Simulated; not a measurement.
## Li2MnN2: checking a spin model with pencil and paper

Task: from a short table of exchange couplings for Li2MnN2, derive the molecular field and what follows from it.

Method: LDA with U = 4 eV on Mn d; plane-wave spin-polarised DFT, collinear, default PAW files, exchange couplings from one run's states.

In doubt: couplings from runs with rigid moments are approximate, which bears on exchange couplings and what follows from them.

## (1) Set-up

The structure is trigonal, space group P-3m1 (No. 164). Conventional cell: a = 3.026 Å, b = 3.026 Å, c = 5.423 Å, α = 90.00°, β = 90.00°, γ = 120.00°. Nearest to Li lie 4 N at 1.94 to 2.42 Å and 3 Li at 2.36 Å. Mn has 6 N at 2.05 Å nearest. Nearest to N lie 4 Li at 1.94 to 2.42 Å and 3 Mn at 2.05 Å. Farther neighbours and most contacts between anions are not listed.

Structure file:

```cif
data_structure
_symmetry_space_group_name_H-M 'P 1'
_symmetry_Int_Tables_number 1
_cell_length_a 3.0263
_cell_length_b 3.0263
_cell_length_c 5.4232
_cell_angle_alpha 90.000
_cell_angle_beta 90.000
_cell_angle_gamma 120.000
_cell_volume 43.01
loop_
_atom_site_label
_atom_site_type_symbol
_atom_site_fract_x
_atom_site_fract_y
_atom_site_fract_z
_atom_site_occupancy
Li1 Li 0.66667 0.33333 0.35374 1
Li2 Li 0.33333 0.66667 0.64626 1
Mn3 Mn 0.00000 0.00000 0.00000 1
N4 N 0.66667 0.33333 0.80068 1
N5 N 0.33333 0.66667 0.19932 1
```

## (2) The couplings

input.yaml reads:

```yaml
crystal:
  lattice:
    - [3.0263108743, 0.0, 0.0]
    - [-1.5131554371, 2.6208620969, 0.0]
    - [0.0, 0.0, 5.4232150044]
  atoms:
    - { symbol: Li, position: [0.66666667, 0.33333333, 0.353737] }
    - { symbol: Li, position: [0.33333333, 0.66666667, 0.646263] }
    - { symbol: Mn, position: [0.0, 0.0, 0.0], spin: 3.0 }
    - { symbol: "N", position: [0.66666667, 0.33333333, 0.800681] }
    - { symbol: "N", position: [0.33333333, 0.66666667, 0.199319] }
magnetization:
  spin_polarized: true
kpoints:
  mp_grid: { grid: [10, 10, 6] }
  band_path:
    path:
      - [0.0, 0.0, 0.0]
      - [0.5, 0.0, 0.0]
      - [0.3333333333, 0.3333333333, 0.0]
      - [0.0, 0.0, 0.0]
      - [0.0, 0.0, 0.5]
      - [0.5, 0.0, 0.5]
      - [0.3333333333, 0.3333333333, 0.5]
    npoints: 11
hamiltonian:
  xc: lda
  hubbard:
    sites: [{ species: Mn, l: d, u_eff: 4.0, starting_ns: occupation_matrices }]
    projectors: ortho-atomic
scf:
  occupations: { method: fermi_dirac, width: 0.05 }
  lower_state_search: "off"
output:
  write_bands: true
  eigenstates:
    nscf_kmesh: { grid: [10, 10, 6] }
    top_band: c32
    exchange_couplings: { magnetic: [{ species: Mn }] }
checkpoint:
  read: ground.run
```

Run with:

```
> dft run input.yaml --threads 4 --pin off --max-ram 8192MiB --backend cpu --events-out ev --progress --plain --runs-dir out
```

Numbers of over 12 decimals in the logs are rounded to 6 here.

The program printed:

```text
[...]
k-point 0 ↑: bands = [... 12 lower, 5.1011, 6.7422, 8.9240, 9.1160, 9.1160, 11.3738, 11.3738, 13.3598, ... 2 higher]
  k-point 1 ↑: bands = [... 12 lower, 5.1001, 6.7626, 8.6719, 9.0907, 9.0907, 11.4089, 11.4089, 13.5702, ... 2 higher]
  k-point 2 ↑: bands = [... 12 lower, 5.0981, 6.8256, 8.1719, 9.0424, 9.0424, 11.4774, 11.4774, 13.9604, ... 2 higher]
  k-point 71 ↓: bands = [... 12 lower, 6.7735, 6.8146, 11.6249, 12.0307, 12.0788, 13.0618, 13.1017, 15.0433, ... 2 higher]
Occupation matrices written to <dir>
[key lines of the parts left out:]
SCF converged after 13 iterations
Magnetization: 3.0000 μB (17.0000 up, 14.0000 down)
Free energy (F): -4992.202852 eV
Fermi energy:    9.507586 eV
```

The job ended after 76 s (4 threads of Arm Neoverse V1, shared host; peak memory 0.92 GiB).

This run about the ferromagnetic state, at constrained moments, gave the couplings below. The convention is E = −Σ J_ij e_i·e_j over ordered pairs of unit vectors, so every pair counts twice and J > 0 favours parallel moments. The Mn atoms that carry the moments see the same couplings, so one of them stands for all; s is +1 for neighbours whose moment is parallel in this state and −1 for opposed ones.

```csv
distance (Å),neighbours z,s,J (meV)
3.03,6,+1,8.99
5.24,6,+1,0.249
5.42,2,+1,-0.0391
6.05,6,+1,-1.17
```

Shells beyond 6.05 Å are left out: from this cut on the running sum stays, over the next shells, within 2.5 % of the sum out to 11.3 Å, so closeness to the program's value is partly built in; the exercise shows the formula.

## (3) The molecular field

Replace the neighbours of one spin by their thermal mean, ⟨e_j⟩ = s_j m ẑ. Since each pair enters the energy twice, the spin feels E = −h e_z with h = 2 J₀ m and J₀ = Σ z s J. A classical unit vector in this field has m = L(h/k_BT), and the Langevin function starts as L(x) ≈ x/3. A solution with m ≠ 0 first appears where 2 J₀/(3 k_BT) = 1.

| distance (Å) | z × s × J | term (meV) | running J₀ (meV) | 2 J₀/3k_B (K) |
| --- | --- | --- | --- | --- |
| 3.03 | 6 × (+1) × (8.99) | 53.9 | 53.9 | 417 |
| 5.24 | 6 × (+1) × (0.249) | 1.49 | 55.4 | 429 |
| 5.42 | 2 × (+1) × (-0.0391) | -0.0782 | 55.4 | 428 |
| 6.05 | 6 × (+1) × (-1.17) | -7.02 | 48.3 | 374 |

With k_B = 0.08617 meV/K: T = 2 × 48.34 / (3 × 0.08617) = 374 K. The program, summing all shells, gives 368 K.

## (4) Spin waves

A small precession e_i ∝ exp(iq·R_i) about the ferromagnet obeys ħω(q) = (2g/μ)[J(0) − J(q)], without damping, with g = 2, μ = 3.003 the moment in Bohr magnetons that a rotation carries, and J(q) = Σ J cos(q·R). At the point M, q = (0.500, 0.000, 0.000) in fractions of the reciprocal vectors:

| distance (Å) | z | Σ cos(q·R) | (z − Σ cos) × J (meV) |
| --- | --- | --- | --- |
| 3.03 | 6 | -2.00 | 71.9 |
| 5.24 | 6 | -2.00 | 1.99 |
| 5.42 | 2 | 2.00 | 0 |
| 6.05 | 6 | 6.00 | 0 |

The sum is 73.9 meV, so ħω = 4 × 73.91 / 3.003 = 98.4 meV. The program's branch has 97.3 meV there.

## (5) Energies of other orders

The energy of a collinear order is −Σ z s J a spin, with the signs s of that order. Summed by program over every pair out to 11.3 Å, against the free energies of self-consistent runs at a smearing of 0.05 eV (meV a magnetic atom, above «ferro +»; q in fractions of the reciprocal vectors of the smallest cell):

| typed order | from the couplings | self-consistent | largest moment (μB) |
| --- | --- | --- | --- |
| antiferro q=(0,0,1/2) +− | 0.421 | 0.455 | 2.96 |
| antiferro q=(0,1/2,1/2) +− | 72.6 | 73.8 | 2.86 |
| antiferro q=(0,1/2,0) +− | 73.1 | 74.2 | 2.86 |

## (6) Summary of results

| Property | Result |
| --- | --- |
| J₀ from the table | 48.3 meV |
| mean-field temperature by hand | 374 K |
| mean-field temperature of the program | 368 K |
| magnon at M, by hand and by the program | 98.4 and 97.3 meV |

**Reading.** The table gives J₀ = 48.3 meV and a mean-field temperature of 374 K, 1.7 % from the program's value. Summed by distance, the neighbours at 3.03 Å support the order most, with 53.9 meV. The negative terms, 2 of 4, work against the order and lower J₀ by 7.10 meV together. The couplings miss the energies of the other orders by up to 7 %; leaving out the last 1 Å of pairs moves the sums by up to 0.0362 meV. Fluctuations lower the estimate: 104 K by Tyablikov, against 368 K in mean field.

What this leaves open: In sibling runs with other settings (the kind of rotation, the Hubbard U and strain; 1 of 9 at rigid moments) the mean-field temperature, where this order stays the lowest by its couplings, runs from 399 to 595 K; it is not, or not firmly, in 4 (U = 2 eV on Mn d, isotropic strain -2 %, U = 3 eV on Mn d and isotropic strain -4 %). This exercise is set only for crystals whose listed pairs give the program's mean-field value within 4 %, so that agreement is no test of the method. Temperatures are for classical spins of fixed length. The cell is a computed entry of a database, at its computed volume; whether it is the phase that this substance takes at low temperature was not checked, so the results belong to this structure alone. Left out of this account: 1 Monte Carlo run that failed a check (kept pairs that miss the full mean field or do not join the spins in all directions, a cold end out of equilibrium, or a doubtful anisotropy). The program's own search for lower states was off in the run that this rests on.

[Logs and program files are shortened in this print: banners, set-up blocks, solver, clock and traceback lines can be left out without a mark of their own.]

[Logs are printed without paths, hosts, clocks, repeated set-up lines and the standing remarks that a program may print on its own settings, such as how far it seeks lower states.]

[Hosts, paths, dates, database ids (printed as entryN), source tags and the programs' standing remarks are cut or masked in the printed files.]

[Where a cell is said to come from a database of computed structures, the database is the Materials Project.]
